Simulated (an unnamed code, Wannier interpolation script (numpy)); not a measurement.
# Strain and the Hall conductivities of LaAs, part 2 of 2

How sensitive is the Hall response of LaAs to the lattice?

unnamed code; PBE, plane waves, spinors with spin–orbit coupling; Wannier interpolation.

So far. Step 7 (Berry-phase sums): The model follows the run's bands within 1.5 eV of the Fermi energy to 18 meV r.m.s. and 81 meV at worst, inside the 50 and 400 meV that were set as limits. Step 7 (Berry-phase sums): On the meshes from coarse to fine the spin Hall component z:xy at 300 K reads -27, -13 and -20 (hbar/e) S/cm. The value is small, and the last step changes it by about 7.

## Step 8: Self-consistent run, the unnamed code

Level of this step: PBE plane-wave DFT on spinors with spin-orbit coupling, PAW potentials (unnamed code).

The cell is changed (volume strain -0.030, counted from the unstrained cell), and the chain is run anew.

The cell differs from the one that the last finished run ended in (a 4.392 → 4.305 Å, b 4.392 → 4.305 Å, c 4.392 → 4.305 Å).

The input, input.yaml:

```yaml
crystal:
  lattice:
    - [0.0, 3.04443222, 3.04443222]
    - [3.04443222, 0.0, 3.04443222]
    - [3.04443222, 3.04443222, 0.0]
  atoms:
    - { symbol: La, position: [0.5, 0.5, 0.5] }
    - { symbol: As, position: [0.0, 0.0, 0.0] }
kpoints:
  mp_grid: { grid: [6, 6, 6] }
  band_path:
    path:
      - [0.0, 0.0, 0.0]
      - [0.5, 0.0, 0.5]
      - [0.625, 0.25, 0.625]
      - [0.375, 0.375, 0.75]
      - [0.0, 0.0, 0.0]
      - [0.5, 0.5, 0.5]
    npoints: 15
scf:
  occupations: { method: fermi_dirac, width: 0.05 }
  n_extra_bands: 34
  max_iter: 120
hamiltonian:
  xc: pbe
magnetization:
  noncollinear: true
  spin_orbit: true
output:
  write_bands: true
  eigenvalues: true
checkpoint:
  write: ck
```

The run is started by

```
$ dft run input.yaml --threads 2 --pin off --max-ram 5120MiB --backend cpu --events-out ev --progress --plain --runs-dir out
```

Numbers of over 12 decimals in the logs are rounded to 6 here.

Log:

```text
[...]
Crystal: 2 atoms, lattice volume = 56.435 Å³
Basis set: ecut = 420 eV, 1067 PW (Γ)
Bands: 60, of which v1, the nominal top of the filled ones, is band 26 counted from 1 (25 counted from 0)
Symmetry: 48 space group operations + 48 with time reversal
[...]
k-points: 16 of 216
Projection manifold: j_resolved (fully-relativistic pseudo-atomic orbitals)
[...]
k-point 0: bands = [... 22 lower, 10.5647, 10.5647, 10.5647, 10.5647, 11.9892, 11.9892, 11.9892, 11.9892, ... 30 higher]
  k-point 1: bands = [... 22 lower, 9.7112, 9.7112, 9.8279, 9.8279, 12.0340, 12.0340, 12.3342, 12.3342, ... 30 higher]
  k-point 2: bands = [... 22 lower, 8.8579, 8.8579, 8.9593, 8.9593, 12.3522, 12.3522, 12.8167, 12.8167, ... 30 higher]
  k-point 15: bands = [... 22 lower, 9.1977, 9.1977, 9.3957, 9.3957, 11.7261, 11.7261, 12.8729, 12.8729, ... 30 higher]
[key lines of the parts left out:]
SCF converged after 8 iterations
Magnetization: |M| = 0.0000 μB,  M = (+0.0000, +0.0000, +0.0000) μB
Free energy (F): -11114.771174 eV
Fermi energy:    10.386693 eV
```

The job ended after 23 s (2 threads of Arm Neoverse V1, shared host; peak memory 0.7 GiB).

Numbers from this step:

| Item | Value |
| --- | --- |
| Fermi energy | 10.39 eV |

The run, held to time reversal, converged; its Fermi energy lies at 10.39 eV on this program's zero.

## Step 9: The Wannier set

The Wannier step is made anew for this run.

Trial orbitals: La 6s, La 6p, La 5d, La 4f, As 4s and As 4p (40 spinor functions). The windows are counted from the Fermi energy of the run before: outer to 26.8 eV above it, frozen to 3.0 eV.

input.yaml, the sections that differ from step 8:

```yaml
kpoints:
  mp_grid: { grid: [6, 6, 6] }
checkpoint:
  read: ck
output:
  wannier:
    kmesh: [4, 4, 4]
    projections:
      - { species: La, l: s, shell: 6 }
      - { species: La, l: p, shell: 6 }
      - { species: La, l: d, shell: 5 }
      - { species: La, l: f, shell: 4 }
      - { species: As, l: s, shell: 4 }
      - { species: As, l: p, shell: 4 }
    seedname: w
    disentanglement: { window: [0.27, 37.23], frozen_window: [0.27, 13.39] }
# crystal, scf, hamiltonian, magnetization: as in step 8
```

Log:

```text
[...]
Crystal: 2 atoms, lattice volume = 56.435 Å³
Basis set: ecut = 420 eV, 1067 PW (Γ)
Bands: 60, of which v1, the nominal top of the filled ones, is band 26 counted from 1 (25 counted from 0)
Symmetry: 48 space group operations + 48 with time reversal
[...]
k-points: 16 of 216
Projection manifold: j_resolved (fully-relativistic pseudo-atomic orbitals)
[...]
k-point 0: bands = [... 22 lower, 10.5647, 10.5647, 10.5647, 10.5647, 11.9892, 11.9892, 11.9892, 11.9892, ... 30 higher]
  k-point 1: bands = [... 22 lower, 9.7111, 9.7111, 9.8278, 9.8278, 12.0341, 12.0341, 12.3342, 12.3342, ... 30 higher]
  k-point 2: bands = [... 22 lower, 8.8578, 8.8578, 8.9593, 8.9593, 12.3523, 12.3523, 12.8168, 12.8168, ... 30 higher]
  k-point 15: bands = [... 22 lower, 9.1977, 9.1977, 9.3957, 9.3957, 11.7261, 11.7261, 12.8730, 12.8730, ... 30 higher]
[key lines of the parts left out:]
SCF converged after 2 iterations
Magnetization: |M| = 0.0000 μB,  M = (+0.0000, +0.0000, +0.0000) μB
Free energy (F): -11114.771174 eV
Fermi energy:    10.386669 eV
```

It took 24 s on 2 threads; peak memory 0.81 GiB.

The run wrote the overlaps, projections and energies for the next step.

## Step 10: Interpolation on dense meshes

The script again builds its own model from the overlaps and sums it.

The input, berry.in:

```
seed = w
model = projections
fermi_energy = 10.38669
temperature = 300
threads = 2
electrons = 8
meshes = 20 20 20  40 40 40  60 60 60
reduce_mesh = true
outer_window = 0.27 36.39
frozen_window = 0.27 13.39
subspace_iterations = 15
spread_steps = 150
start = atomic
broadening = 0.1
bands_file = bands.tsv
path = 0 0 0  0.5 0 0.5  0.625 0.25 0.625  0.375 0.375 0.75  0 0 0  0.5 0.5 0.5
check_window = 1.5
```

The run is started by

```
$ python berry.py berry.in
```

Log:

```text
Wannier interpolation of Berry-phase quantities

 bands 92, functions 40, k-points 64 (4 4 4), neighbours 8
 states in the outer window: 60 to 72; frozen: 20 to 26
 subspace: Omega_I = 42.3078 A^2 after 15 iterations; least singular value of the projections 7.18e-02; spread descent 23 steps; share on the trial orbitals 0.9890
 total spread 71.2848 A^2
   n      centre (A)                     spread (A^2)
   1    3.0444    3.0444    3.0444     3.3375
   2    3.0444    3.0444    3.0444     3.3375
   3    3.0444    3.0444    3.0444     3.8002
   4    3.0444    3.0444    3.0444     3.8002
   5    3.0444    3.0444    3.0444     3.8002
   6    3.0444    3.0444    3.0444     3.8002
[...]
sums are averaged over 96 operations of the point group (48 with time reversal)
 Fermi level of the model for 8 electrons at 300 K: 10.4262 eV (+40 meV from the typed one)

 bands on the path within 1.5 eV of the Fermi level: miss against the run's own, r.m.s. 19.3 meV, largest 84 meV (806 levels)
 model ready after 12 s

 anomalous Hall conductivity at the Fermi level (S/cm)
   mesh            T = 0: yz          zx          xy    |  T: yz          zx          xy       seconds   points summed
   20   20   20          0.0         0.0         0.0  |         0.0         0.0         0.0      16.2      8000
   40   40   40          0.0         0.0         0.0  |         0.0         0.0         0.0       5.9      3008
   60   60   60          0.0         0.0         0.0  |         0.0         0.0         0.0      14.5      7680
 mesh 20 20 20: spin Hall z:xy x:yz y:zx    -111.6    -111.6    -111.6; orbital    -151.9    -151.9    -151.9; Nernst   0.000   0.000   0.000
 mesh 40 40 40: spin Hall z:xy x:yz y:zx     -97.0     -97.0     -97.0; orbital    -159.7    -159.7    -159.7; Nernst   0.000   0.000   0.000
 mesh 60 60 60: spin Hall z:xy x:yz y:zx    -105.2    -105.2    -105.2; orbital    -158.3    -158.3    -158.3; Nernst   0.000   0.000   0.000
 largest part removed by the averaging on the shifted mesh 20 20 20 (noise of model and mesh): ahc 0, shc 1, ohc 10

 at the Fermi level, T = 300 K: states below 8.000, density of states 0.197 /eV a cell
[...]
plasma energies xx yy zz (eV):    1.173    1.173    1.173
[...]
spin Hall conductivity ((hbar/e) S/cm); rows current, columns field
   x         0.0        0.0        0.0
             0.0        0.0     -105.2
             0.0      105.2        0.0
   y         0.0        0.0      105.2
             0.0        0.0        0.0
          -105.2        0.0        0.0
   z         0.0     -105.2        0.0
           105.2        0.0        0.0
             0.0        0.0        0.0
 orbital (atom-centred) Hall conductivity ((hbar/e) S/cm); rows current, columns field
   x         0.0        0.0        0.0
             0.0        0.0     -158.3
             0.0      158.3        0.0
   y         0.0        0.0      158.3
             0.0        0.0        0.0
          -158.3        0.0        0.0
   z         0.0     -158.3        0.0
           158.3        0.0        0.0
             0.0        0.0        0.0
[...]
done after 48 s
```

Elapsed: 49 s, on 2 threads; peak memory 0.43 GiB.

Counting electrons on the dense mesh moves the Fermi energy by +40 meV from the typed one; the mesh and smearing of the self-consistent run and the miss of the model all enter. All sums of the script use the moved value.

The model follows the run's bands within 1.5 eV of the Fermi energy to 19 meV r.m.s. and 84 meV at worst, inside the 50 and 400 meV that were set as limits.

On the meshes from coarse to fine the spin Hall component z:xy at 300 K reads -112, -97 and -105 (hbar/e) S/cm. The last step changes it by about 8 %.

## Step 11: Trends

| run | spin Hall conductivity ((hbar/e) S/cm) | miss along the path near the Fermi energy, r.m.s. (eV) | core-minutes |
| --- | --- | --- | --- |
| unstrained | -54 | 0.0187 | 3.1 |
| volume strain +0.030 | -20 | 0.0178 | 3.6 |
| volume strain -0.030 | -105 | 0.0193 | 3.2 |

The runs together, line z:xy. The spin Hall conductivity, z:xy by shift of the Fermi energy, zero at the neutral filling; values in (hbar/e) S/cm:

| shift of the Fermi energy (eV) | unstrained | volume strain +0.030 | volume strain -0.030 |
| --- | --- | --- | --- |
| -1.50 | 128 | 108 | 155 |
| -1.35 | 348 | 327 | 374 |
| -1.20 | 423 | 286 | 587 |
| -1.05 | 293 | 265 | 342 |
| -0.95 | 316 | 297 | 343 |
| -0.80 | 342 | 326 | 363 |
| -0.65 | 290 | 277 | 306 |
| -0.50 | 139 | 137 | 142 |
| -0.35 | 9.6 | 47.9 | -37.7 |
| -0.20 | -52.3 | 54.7 | -146 |
| -0.05 | -59 | -2.5 | -132 |
| 0.00 | -54 | -20.2 | -105 |
| 0.05 | -55.2 | -33.9 | -89.5 |
| 0.20 | -54.6 | -43.1 | -69 |
| 0.35 | -44.5 | -38 | -52.5 |
| 0.50 | -38.9 | -34.9 | -43.8 |
| 0.65 | -36.1 | -33.8 | -39.3 |
| 0.80 | -35.4 | -34.4 | -37.3 |
| 0.95 | -36.7 | -36.9 | -37.5 |
| 1.05 | -38.7 | -40 | -38.7 |
| 1.20 | -44.2 | -47.4 | -42.7 |
| 1.35 | -54 | -60.5 | -50.3 |
| 1.50 | -77.1 | -90.7 | -68.5 |

The three components z:xy, x:yz and y:zx, in (ħ/e) S/cm:

| run | z:xy | x:yz | y:zx |
| --- | --- | --- | --- |
| unstrained | -54 | -54 | -54 |
| volume strain +0.030 | -20 | -20 | -20 |
| volume strain -0.030 | -105 | -105 | -105 |

## Step 12: Results

| Property | Result |
| --- | --- |
| spin Hall conductivity z:xy, unstrained | -54 (hbar/e) S/cm, in doubt |
| spin Hall conductivity z:xy, volume strain +0.030 | -20 (hbar/e) S/cm |
| spin Hall conductivity z:xy, volume strain -0.030 | -105 (hbar/e) S/cm |

**Reading.** The three components, equal by symmetry, span -105 to -20 (ħ/e) S/cm over the 3 runs whose values stand. Atoms moved with the cell and were not relaxed. In doubt for unstrained: the spin Hall value (not converged in the mesh). The key l_leaves_out is set in some of the runs alone, so the orbital Hall values in their logs rest on different operators. Some of the Wannier steps also ran the program's own minimisation, which adds to their cost and isn't used in the sums. Only the intrinsic part is computed; wherever there are carriers, scattering adds side-jump and skew parts of either sign.

[Logs and program files are shortened in this print: banners, set-up blocks, solver, clock and traceback lines can be left out without a mark of their own.]

[Logs are printed without paths, hosts, clocks, repeated set-up lines and the standing remarks that a program may print on its own settings, such as how far it seeks lower states.]

[Hosts, paths, dates, database ids (printed as entryN), source tags and the programs' standing remarks are cut or masked in the printed files.]

[Where a cell is said to come from a database of computed structures, the database is the Materials Project.]

[Lattice constants of own cells that a recipe calls measured were typed without a cited source.]
